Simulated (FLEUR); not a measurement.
# TiFe: energy against a fixed spin moment

How stiff is the moment of TiFe, and are there other minima?

Program: FLEUR MaX-R8.1. Level of theory: PBE; all-electron FLAPW, Dirac cores, scalar-relativistic bands. Results are calculated unless marked as measured.

Most raw output is cut from this account.

**1. Starting point**

The structure is cubic, space group Pm-3m (No. 221). The conventional cell has a = 2.976 Å, b = 2.976 Å, c = 2.976 Å, α = 90.00°, β = 90.00°, γ = 90.00°. Ti has 8 Fe at 2.58 Å nearest. Fe has 8 Ti at 2.58 Å nearest. Farther neighbours are not listed.

**2. Unconstrained state**

The free run tells which range of moments is worth scanning.

inpgen writes inp.xml from crystal.txt; cutoffs, mixing, functional, smearing and local orbitals are then set in the file. The k list default-1 (kpts.xml, not shown) is a Γ-centred 12×12×12 mesh; where the ranks do not divide the number of points, some are split in two of half the weight.

File inp.xml:

```
<?xml version="1.0" encoding="UTF-8" standalone="no"?>
<fleurInput fleurInputVersion="0.39">
   <comment>
      TiFe
   </comment>
   <calculationSetup>
      <cutoffs Kmax="3.6" Gmax="10.8" GmaxXC="10.8" numbands="0"/>
      <scfLoop itmax="120" minDistance="0.00002" maxIterBroyd="15" imix="Anderson" alpha="0.05" precondParam="0.0" spinf="2.0" sdNocoIR="T"/>
      <coreElectrons ctail="T" frcor="F" kcrel="0" coretail_lmax="0"/>
      <xcFunctional name="pbe" relativisticCorrections="F"/>
      <magnetism jspins="2"/>
      <soc l_soc="F" theta="0.0" phi="0.0" spav="F"/>
      <expertModes spex="0" secvar="F"/>
      <geometryOptimization l_f="F" forcealpha="1.0" forcemix="BFGS" epsdisp="0.00001" epsforce="0.00001"/>
      <ldaU l_linMix="F" mixParam="0.05" spinf="1.0"/>
   </calculationSetup>
   <cell>
      <bzIntegration valenceElectrons="28.0" mode="hist" fermiSmearingEnergy="0.00183747">
         <kPointListSelection listName="default-1"/>
         <xi:include xmlns:xi="http://www.w3.org/2001/XInclude" href="kpts.xml"> </xi:include>
      </bzIntegration>
      <xi:include xmlns:xi="http://www.w3.org/2001/XInclude" href="sym.xml"> </xi:include>
      <bulkLattice scale="1.0">
         <bravaisMatrix>
            <row-1>    5.6238249468095995     0.0000000000000000     0.0000000000000000</row-1>
            <row-2>    0.0000000000000000     5.6238249468095995     0.0000000000000000</row-2>
            <row-3>    0.0000000000000000     0.0000000000000000     5.6238249468095995</row-3>
         </bravaisMatrix>
      </bulkLattice>
   </cell>
   <atomSpecies>
      <species name="Titanium (Ti)" element="Ti" atomicNumber="22">
         <mtSphere radius="2.37" gridPoints="783" logIncrement="0.015"/>
         <atomicCutoffs lmax="8" lnonsphr="6"/>
         <electronConfig flipSpins="F">
            <coreConfig>(1s1/2) (2s1/2) (2p1/2) (2p3/2)</coreConfig>
            <valenceConfig>(3s1/2) (3p1/2) (3p3/2) (4s1/2) (3d3/2) (3d5/2)</valenceConfig>
            <stateOccupation state="(3d3/2)" spinUp="0.400000" spinDown="0.400000"/>
            <stateOccupation state="(3d5/2)" spinUp="0.600000" spinDown="0.600000"/>
         </electronConfig>
         <energyParameters s="4" p="4" d="3" f="4"/>
         <lo type="SCLO" l="0" n="3" eDeriv="0"/>
         <lo type="SCLO" l="1" n="3" eDeriv="0"/>
      </species>
      <species name="Iron (Fe) 2.800" element="Fe" atomicNumber="26">
         <mtSphere radius="2.37" gridPoints="783" logIncrement="0.016"/>
         <atomicCutoffs lmax="8" lnonsphr="6"/>
         <electronConfig flipSpins="F">
            <coreConfig>(1s1/2) (2s1/2) (2p1/2) (2p3/2)</coreConfig>
            <valenceConfig>(3s1/2) (3p1/2) (3p3/2) (4s1/2) (3d3/2) (3d5/2)</valenceConfig>
            <stateOccupation state="(3d3/2)" spinUp="1.4" spinDown="1.0"/>
            <stateOccupation state="(3d5/2)" spinUp="3.0" spinDown="0.6"/>
         </electronConfig>
         <energyParameters s="4" p="4" d="3" f="4"/>
         <lo type="SCLO" l="0" n="3" eDeriv="0"/>
         <lo type="SCLO" l="1" n="3" eDeriv="0"/>
      </species>
   </atomSpecies>
   <atomGroups>
      <atomGroup species="Titanium (Ti)">
         <relPos label="                   1">1.000/2.000 1.000/2.000 1.000/2.000</relPos>
         <force calculate="T" relaxXYZ="TTT"/>
      </atomGroup>
      <atomGroup species="Iron (Fe) 2.800">
         <relPos label="                   2">.0000000000 .0000000000 .0000000000</relPos>
         <force calculate="T" relaxXYZ="TTT"/>
      </atomGroup>
   </atomGroups>
   <output dos="F" band="F" slice="F">
      <bandDOS minEnergy="-.5*Htr" maxEnergy="0.5*Htr" sigma="0.015" storeEVData="T"/>
      <plotting iplot="0" polar="F">
         <plot TwoD="T" vec1="  1.0  0.0  0.0" vec2="  0.0  1.0  0.0" vec3="  0.0  0.0  1.0" zero="  0.0  0.0  0.0" file="plot"/>
      </plotting>
      <moessbauerParams electricFieldGradient="F" isomerShift="F" coreHyperfine="F" valenceHyperfine="F"/>
   </output>
</fleurInput>
```

File crystal.txt:

```
TiFe
&input film=F cartesian=F /
2.97600000000  0.00000000000  0.00000000000
0.00000000000  2.97600000000  0.00000000000
0.00000000000  0.00000000000  2.97600000000
1.8897261246
1.0 1.0 1.0

2
22 0.50000000000  0.50000000000  0.50000000000
26 0.00000000000  0.00000000000  0.00000000000 : 2.800

&kpt div1=12 div2=12 div3=12 gamma=T /
```

On the command line:

```
OMP_NUM_THREADS=1 inpgen -f crystal.txt > inpgen.log  # inp.xml is then edited as shown
OMP_NUM_THREADS=1 mpirun -n 4 fleur_MPI > fleur.log
```

Elapsed: 22 s, on 4 MPI ranks of Intel Xeon 6975P-C (Granite Rapids), shared host; peak memory 0.24 GiB; 87 s of CPU time.

This step gave:

* free energy: -57869.1531 eV
* program's band gap on this mesh (in a metal only a level spacing): 0 eV
* final state: non-magnetic

After 41 cycles the seed has died away: no moment is left.

**3. No spin polarisation**

Edit inp.xml of step 2 so:

```diff
@@ -10,3 +10,3 @@
       <xcFunctional name="pbe" relativisticCorrections="F"/>
-      <magnetism jspins="2"/>
+      <magnetism jspins="1"/>
       <soc l_soc="F" theta="0.0" phi="0.0" spav="F"/>
@@ -44,3 +44,3 @@
       </species>
-      <species name="Iron (Fe) 2.800" element="Fe" atomicNumber="26">
+      <species name="Iron (Fe)" element="Fe" atomicNumber="26">
          <mtSphere radius="2.37" gridPoints="783" logIncrement="0.016"/>
@@ -50,4 +50,4 @@
             <valenceConfig>(3s1/2) (3p1/2) (3p3/2) (4s1/2) (3d3/2) (3d5/2)</valenceConfig>
-            <stateOccupation state="(3d3/2)" spinUp="1.4" spinDown="1.0"/>
-            <stateOccupation state="(3d5/2)" spinUp="3.0" spinDown="0.6"/>
+            <stateOccupation state="(3d3/2)" spinUp="1.200000" spinDown="1.200000"/>
+            <stateOccupation state="(3d5/2)" spinUp="1.800000" spinDown="1.800000"/>
          </electronConfig>
@@ -63,3 +63,3 @@
       </atomGroup>
-      <atomGroup species="Iron (Fe) 2.800">
+      <atomGroup species="Iron (Fe)">
          <relPos label="                   2">.0000000000 .0000000000 .0000000000</relPos>
```

Edit crystal.txt of step 2 so:

```diff
@@ -10,3 +10,3 @@
 22 0.50000000000  0.50000000000  0.50000000000
-26 0.00000000000  0.00000000000  0.00000000000 : 2.800
+26 0.00000000000  0.00000000000  0.00000000000
```

Wall time 7.5 s (4 MPI ranks); peak memory 0.21 GiB; 29 s of CPU time.

Numbers from this step:

- free energy: -57869.1531 eV
- program's band gap on this mesh (in a metal only a level spacing): 0.1283 eV
- final state: non-magnetic (no spin polarisation)

Its energy lies -0.0 meV a cell from the free run's.

**4. Moment fixed at 0.075 μB**

Two Fermi energies hold the total moment; the run starts from the free run's density.

Edit inp.xml of step 3 so:

```diff
@@ -10,3 +10,3 @@
       <xcFunctional name="pbe" relativisticCorrections="F"/>
-      <magnetism jspins="1"/>
+      <magnetism jspins="2" fixed_moment="0.075"/>
       <soc l_soc="F" theta="0.0" phi="0.0" spav="F"/>
@@ -44,3 +44,3 @@
       </species>
-      <species name="Iron (Fe)" element="Fe" atomicNumber="26">
+      <species name="Iron (Fe) 2.800" element="Fe" atomicNumber="26">
          <mtSphere radius="2.37" gridPoints="783" logIncrement="0.016"/>
@@ -50,4 +50,4 @@
             <valenceConfig>(3s1/2) (3p1/2) (3p3/2) (4s1/2) (3d3/2) (3d5/2)</valenceConfig>
-            <stateOccupation state="(3d3/2)" spinUp="1.200000" spinDown="1.200000"/>
-            <stateOccupation state="(3d5/2)" spinUp="1.800000" spinDown="1.800000"/>
+            <stateOccupation state="(3d3/2)" spinUp="1.4" spinDown="1.0"/>
+            <stateOccupation state="(3d5/2)" spinUp="3.0" spinDown="0.6"/>
          </electronConfig>
@@ -63,3 +63,3 @@
       </atomGroup>
-      <atomGroup species="Iron (Fe)">
+      <atomGroup species="Iron (Fe) 2.800">
          <relPos label="                   2">.0000000000 .0000000000 .0000000000</relPos>
```

On the command line:

```
OMP_NUM_THREADS=1 mpirun -n 4 fleur_MPI > fleur.log
```

Run time: 11 s. Hardware: 4 MPI ranks; peak memory 0.23 GiB.

This step gave:

```
magnetization : 0.075 μB
```

Its energy lies +5.5 meV a cell from the free run's.

**5. Moment fixed at 0.15 μB**

Edit inp.xml of step 4 so:

```diff
@@ -10,3 +10,3 @@
       <xcFunctional name="pbe" relativisticCorrections="F"/>
-      <magnetism jspins="2" fixed_moment="0.075"/>
+      <magnetism jspins="2" fixed_moment="0.15"/>
       <soc l_soc="F" theta="0.0" phi="0.0" spav="F"/>
```

Run time: 12 s. Hardware: 4 MPI ranks; peak memory 0.23 GiB.

Numbers from this step:

```
magnetization : 0.15 μB
```

Its energy lies +18.7 meV a cell from the free run's.

**6. Moment fixed at 0.225 μB**

Edit inp.xml of step 5 so:

```diff
@@ -10,3 +10,3 @@
       <xcFunctional name="pbe" relativisticCorrections="F"/>
-      <magnetism jspins="2" fixed_moment="0.15"/>
+      <magnetism jspins="2" fixed_moment="0.225"/>
       <soc l_soc="F" theta="0.0" phi="0.0" spav="F"/>
```

Wall time 16 s (4 MPI ranks); peak memory 0.23 GiB; 63 s of CPU time.

Read from the output:

| Quantity | Value |
| --- | --- |
| magnetization | 0.225 μB |

Its energy lies +35.9 meV a cell from the free run's.

**7. The curve**

The other moments were run in the same way.

Energy over the lowest against total spin moment:

| total spin moment (μB a cell) | energy over the lowest (meV a cell) |
| --- | --- |
| 0.000 | 0 |
| 0.000 | 0.00137 |
| 0.075 | 5.54 |
| 0.150 | 18.7 |
| 0.225 | 35.9 |
| 0.300 | 55.8 |
| 0.375 | 75.8 |
| 0.450 | 95.2 |
| 0.525 | 114 |
| 0.600 | 133 |

Table of moment, largest sphere moment by total spin moment:

| total spin moment (μB a cell) | moment, largest sphere moment (μB) |
| --- | --- |
| 0.000 | 0 |
| 0.000 | 0 |
| 0.075 | 0.0749 |
| 0.150 | 0.185 |
| 0.225 | 0.309 |
| 0.300 | 0.453 |
| 0.375 | 0.606 |
| 0.450 | 0.752 |
| 0.525 | 0.884 |
| 0.600 | 0.999 |

**8. Summary of results**

```json
{
 "moment of the free run": "0 μB a cell",
 "moment of the lowest point": "0 μB a cell",
 "energy of the spinless run": "0 meV a cell over the lowest"
}
```

What this shows: The curve is lowest at zero moment. The free run fell to the same state without moments. Opposed orders, which also have no total moment, were not run.

[Logs and program files are shortened in this print: banners, set-up blocks, solver, clock and traceback lines can be left out without a mark of their own.]

[Logs are printed without paths, hosts, clocks, repeated set-up lines and the standing remarks that a program may print on its own settings, such as how far it seeks lower states.]

[Hosts, paths, dates, database ids (printed as entryN), source tags and the programs' standing remarks are cut or masked in the printed files.]

[Where a cell is said to come from a database of computed structures, the database is the Materials Project.]
